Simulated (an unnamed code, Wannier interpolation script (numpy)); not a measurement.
# AlFe: Hall response at cheaper and tighter settings, part 3 of 3

Aim: repeat the whole chain for AlFe with tighter settings, and see what each step buys.

unnamed code; PBE, plane waves, spinors with spin–orbit coupling; Wannier interpolation.

So far. Step 8 (The state with spin–orbit coupling, the unnamed code): Against the run before, the free energy moves by -89 meV an atom.

## 10. Interpolation on dense meshes

Level of this step: Wannier interpolation of PBE plane-wave DFT on spinors with spin-orbit coupling, norm-conserving fully relativistic potentials; rigid bands, intrinsic parts; majority spin along the axis (Wannier interpolation script (numpy)).

The script again builds its own model from the overlaps and sums it.

Contents of berry.in:

```
seed = w
model = projections
fermi_energy = 13.52501
temperature = 200
threads = 2
electrons = 11
moments = 0.000 0.000 -0.019  0.000 0.000 0.726
meshes = 18 18 18  42 42 42  60 60 60
reduce_mesh = true
outer_window = 3.08 60.12
frozen_window = 3.08 17.53
subspace_iterations = 15
spread_steps = 150
start = atomic
l_leaves_out = 4  # p shells of the metals
broadening = 0.2
plane = -0.0 -0.5 -0.5  0 1 0  0 0 1
plane_points = 61
node_window = 0.2
node_mesh = 14
tight_binding_limit = true
bands_file = bands.tsv
path = 0 0 0  0 0.5 0  0.5 0.5 0  0 0 0  0.5 0.5 0.5  0 0.5 0
check_window = 1.5
```

Command:

```sh
> python berry.py berry.in
```

The program printed:

```text
Wannier interpolation of Berry-phase quantities

 bands 79, functions 26, k-points 216 (6 6 6), neighbours 6
 states in the outer window: 56 to 70; frozen: 12 to 18
 subspace: Omega_I = 18.2058 A^2 after 15 iterations; least singular value of the projections 9.96e-02; spread descent 21 steps; share on the trial orbitals 0.9875
 total spread 30.5053 A^2
   n      centre (A)                     spread (A^2)
   1    0.0000    0.0000    0.0000     1.4470
   2    0.0000    0.0000    0.0000     1.3518
   3    0.0000    0.0000    0.0000     1.3931
   4    0.0000    0.0000    0.0000     1.3801
   5    0.0000    0.0000    0.0000     1.3931
   6    0.0000    0.0000    0.0000     1.3801
[...]
sums are averaged over 16 operations of the point group (8 with time reversal)
 Fermi level of the model for 11 electrons at 200 K: 13.5311 eV (+6 meV from the typed one)

 bands on the path within 1.5 eV of the Fermi level: miss against the run's own, r.m.s. 7.7 meV, largest 92 meV (1029 levels)
 model ready after 23 s

 anomalous Hall conductivity at the Fermi level (S/cm)
   mesh            T = 0: yz          zx          xy    |  T: yz          zx          xy       seconds   points summed
   18   18   18          0.0         0.0        77.0  |         0.0         0.0        60.1       7.0      5832
   42   42   42          0.0         0.0       452.0  |         0.0         0.0       933.1       9.9      8640
   60   60   60          0.0         0.0       562.7  |         0.0         0.0       566.3      30.5     27216
 mesh 18 18 18: spin Hall z:xy x:yz y:zx      83.5     363.9     136.3; orbital    1408.6    1522.5    1479.5; Nernst   0.000   0.000  -1.208
 mesh 42 42 42: spin Hall z:xy x:yz y:zx     165.0     222.0     180.0; orbital    1317.2    1016.1     981.1; Nernst   0.000   0.000  -5.616
 mesh 60 60 60: spin Hall z:xy x:yz y:zx     164.1     215.3     195.7; orbital    1369.3    1266.2    1286.7; Nernst   0.000   0.000  -0.404
 without the off-diagonal position elements, mesh 42 42 42, at T:         0.0         0.0       935.3
 largest part removed by the averaging on the shifted mesh 18 18 18 (noise of model and mesh): ahc 12, shc 186, ohc 115

 at the Fermi level, T = 200 K: states below 10.998, density of states 2.220 /eV a cell
 anomalous Nernst conductivity yz zx xy (A/(m K)):     0.000     0.000    -0.404
 plasma energies xx yy zz (eV):    5.277    5.277    5.287
 spin moment of the model (muB):    0.000    0.000    0.746
 orbital moment about the atoms (muB):   0.0000   0.0000   0.0526
 spin Hall conductivity ((hbar/e) S/cm); rows current, columns field
   x         0.0        0.0        0.0
             0.0        0.0      215.3
             0.0     -195.7        0.0
   y         0.0        0.0     -215.3
             0.0        0.0        0.0
           195.7        0.0        0.0
   z         0.0      164.1        0.0
          -164.1        0.0        0.0
             0.0        0.0        0.0
 orbital (atom-centred) Hall conductivity ((hbar/e) S/cm); rows current, columns field
   x         0.0        0.0        0.0
             0.0        0.0     1266.2
             0.0    -1286.7        0.0
   y         0.0        0.0    -1266.2
             0.0        0.0        0.0
          1286.7        0.0        0.0
   z         0.0     1369.3        0.0
         -1369.3        0.0        0.0
             0.0        0.0        0.0
[...]
curvature map on 61 x 61 points: largest |Omega| x y z (A^2)        0.0        3.6        9.4

 touching points of neighbouring bands within 0.2 eV: 40 found (11 s; the search isn't exhaustive)
    k (fractional)              lower band  E-EF (eV)  Chern number
  -0.5000  -0.3467  -0.3468        9      -0.116 line or unresolved
  -0.3467  -0.5000  -0.3468        9      -0.116 line or unresolved
  -0.1131   0.4877   0.5000       11       0.027 line or unresolved
   0.4877  -0.1131  -0.5000       11       0.027 line or unresolved
   0.1184  -0.4878  -0.5000       11       0.056 line or unresolved
  -0.4878   0.1184  -0.5000       11       0.056 line or unresolved
  -0.1886   0.0122   0.0000       10       0.077 line or unresolved
   0.0122  -0.1886   0.0000       10       0.077 line or unresolved
   0.0124   0.2367   0.0000       10      -0.077 line or unresolved
   0.2367   0.0124   0.0000       10      -0.077 line or unresolved
   0.3542   0.3542   0.3578       11      -0.057       -1
   0.1700   0.1700   0.1713       11      -0.135 line or unresolved
   0.4875   0.1286   0.5000       11       0.114 line or unresolved
   0.1286   0.4875   0.5000       11       0.114 line or unresolved
   0.3542  -0.3542   0.3578       11      -0.057       -1
  -0.3542   0.3542   0.3578       11      -0.057       -1
  -0.4876  -0.1274  -0.5000       11       0.107 line or unresolved
  -0.1274  -0.4876  -0.5000       11       0.107 line or unresolved
   0.2279   0.1492   0.5000       11      -0.089 line or unresolved
   0.1492   0.2279   0.5000       11      -0.089 line or unresolved
  -0.1700  -0.1700  -0.1713       11      -0.135 line or unresolved
   0.2408  -0.0126   0.0000       10      -0.090 line or unresolved
  -0.0126   0.2408   0.0000       10      -0.090 line or unresolved
   0.3625   0.3625   0.3586       10      -0.040       +1
  -0.3542  -0.3542  -0.3578       11      -0.057       +1
   0.0134   0.2570   0.0000       10      -0.141 line or unresolved
   0.2570   0.0134   0.0000       10      -0.141 line or unresolved
   0.4271   0.3667   0.5000        8       0.102 line or unresolved
   0.3667   0.4271   0.5000        8       0.102 line or unresolved
   0.5000   0.0742   0.4443       11      -0.161 line or unresolved
   0.0742   0.5000   0.4443       11      -0.161 line or unresolved
   0.3625  -0.3625  -0.3586       10      -0.040       -1
  -0.3625   0.3625  -0.3586       10      -0.040       -1
  -0.1937   0.0121   0.0000       10       0.061 line or unresolved
   0.0121  -0.1937   0.0000       10       0.061 line or unresolved
   0.3483  -0.4580   0.3484        9      -0.105 line or unresolved
  -0.4580   0.3483   0.3484        9      -0.105 line or unresolved
   0.1700  -0.1700   0.1713       11      -0.135 line or unresolved
  -0.1700   0.1700   0.1713       11      -0.135 line or unresolved
   0.4580   0.3483   0.3484        9      -0.105 line or unresolved

 done after 94 s
```

Wall time 95 s (2 threads of Arm Neoverse N1, shared host); peak memory 0.66 GiB; 2.6 min of CPU time.

The model follows the run's bands within 1.5 eV of the Fermi energy to 7.7 meV r.m.s. and 92 meV at worst, inside the 50 and 400 meV that were set as limits.

On the meshes from coarse to fine the Hall conductivity along the spin axis at 200 K reads 60, 933 and 566 S/cm. The last step changes it by about 65 %, so the sum is not converged.

On the meshes from coarse to fine the spin Hall component z:xy at 200 K reads 84, 165 and 164 (hbar/e) S/cm. The last step changes it by under 1 %.

## 11. The runs together

| run | Hall conductivity along the spin axis (S/cm) | spin Hall conductivity ((hbar/e) S/cm) | miss along the path near the Fermi energy, r.m.s. (eV) | core-minutes |
| --- | --- | --- | --- | --- |
| 980 eV, SCF 7×7×7, Wannier 5×5×5 | 295 | 126 | 0.0258 | 14 |
| 1220 eV, SCF 9×9×9, Wannier 6×6×6 | 566 | 164 | 0.00767 | 21 |

The runs together. The anomalous Hall conductivity by shift of the Fermi energy, zero at the neutral filling:

```csv
shift of the Fermi energy (eV),"980 eV, SCF 7×7×7, Wannier 5×5×5 (S/cm)","1220 eV, SCF 9×9×9, Wannier 6×6×6 (S/cm)"
-1.50,369,215
-1.40,732,418
-1.35,1098,741
-1.25,1186,476
-1.20,564,429
-1.10,287,555
-1.00,553,561
-0.95,632,801
-0.85,-464,73.5
-0.75,-632,-661
-0.70,-811,-898
-0.60,-1458,-1685
-0.55,-1662,-1677
-0.45,-1302,-1309
-0.35,-736,-640
-0.30,-553,-513
-0.20,-498,-425
-0.10,-593,-235
-0.05,1.2,242
0.00,295,566
0.05,374,493
0.10,477,396
0.20,429,226
0.30,314,203
0.35,319,156
0.45,222,79.4
0.55,127,60.7
0.60,136,7.5
0.70,58.1,39.1
0.75,8.9,70.7
0.85,-320,-59.8
0.95,-268,-28.7
1.00,-134,81.8
1.10,-115,-149
1.20,-65.3,-200
1.25,-67.5,-122
1.35,-71.9,-86.7
1.40,-72.7,-70.8
1.50,-72.2,-26.8
```

## 12. Results

```json
{
 "Hall conductivity along the spin axis, 980 eV, SCF 7×7×7, Wannier 5×5×5": "295 S/cm, in doubt",
 "Hall conductivity along the spin axis, 1220 eV, SCF 9×9×9, Wannier 6×6×6": "566 S/cm, in doubt"
}
```

**Reading.** Runs whose values don't stand are left out. From the first to the last of the runs compared the Hall conductivity along the spin axis goes from 295 to 566 S/cm, at 1.4 times the cost; the last two runs differ by about 271, less than the last mesh step of their own sums (367), so at the Fermi energy no effect of these settings is shown. In doubt for 980 eV, SCF 7×7×7, Wannier 5×5×5: the Hall value (not converged in the mesh) and the spin Hall value (not converged in the mesh). In doubt for 1220 eV, SCF 9×9×9, Wannier 6×6×6: the Hall value (not converged in the mesh) and the spin Hall value (on the coarsest mesh the averaging over the point group removed a part that isn't small against it). The key l_leaves_out is set in some of the runs alone, so the orbital Hall values in their logs rest on different operators. The spin Hall value goes 126? → 164? (? marks a value in doubt). Even the last cutoff lies under the one recommended for the potentials. The net moment goes 0.82 → 0.71 μB, and the miss along the path 26 → 7.7 meV. Only the intrinsic part is computed; wherever there are carriers, scattering adds side-jump and skew parts of either sign. The moments ended far under the typed ones, so the state and its Hall response may hang strongly on the settings.

[Logs and program files are shortened in this print: banners, set-up blocks, solver, clock and traceback lines can be left out without a mark of their own.]

[Logs are printed without paths, hosts, clocks, repeated set-up lines and the standing remarks that a program may print on its own settings, such as how far it seeks lower states.]

[Hosts, paths, dates, database ids (printed as entryN), source tags and the programs' standing remarks are cut or masked in the printed files.]

[Where a cell is said to come from a database of computed structures, the database is the Materials Project.]

[Lattice constants of own cells that a recipe calls measured were typed without a cited source.]
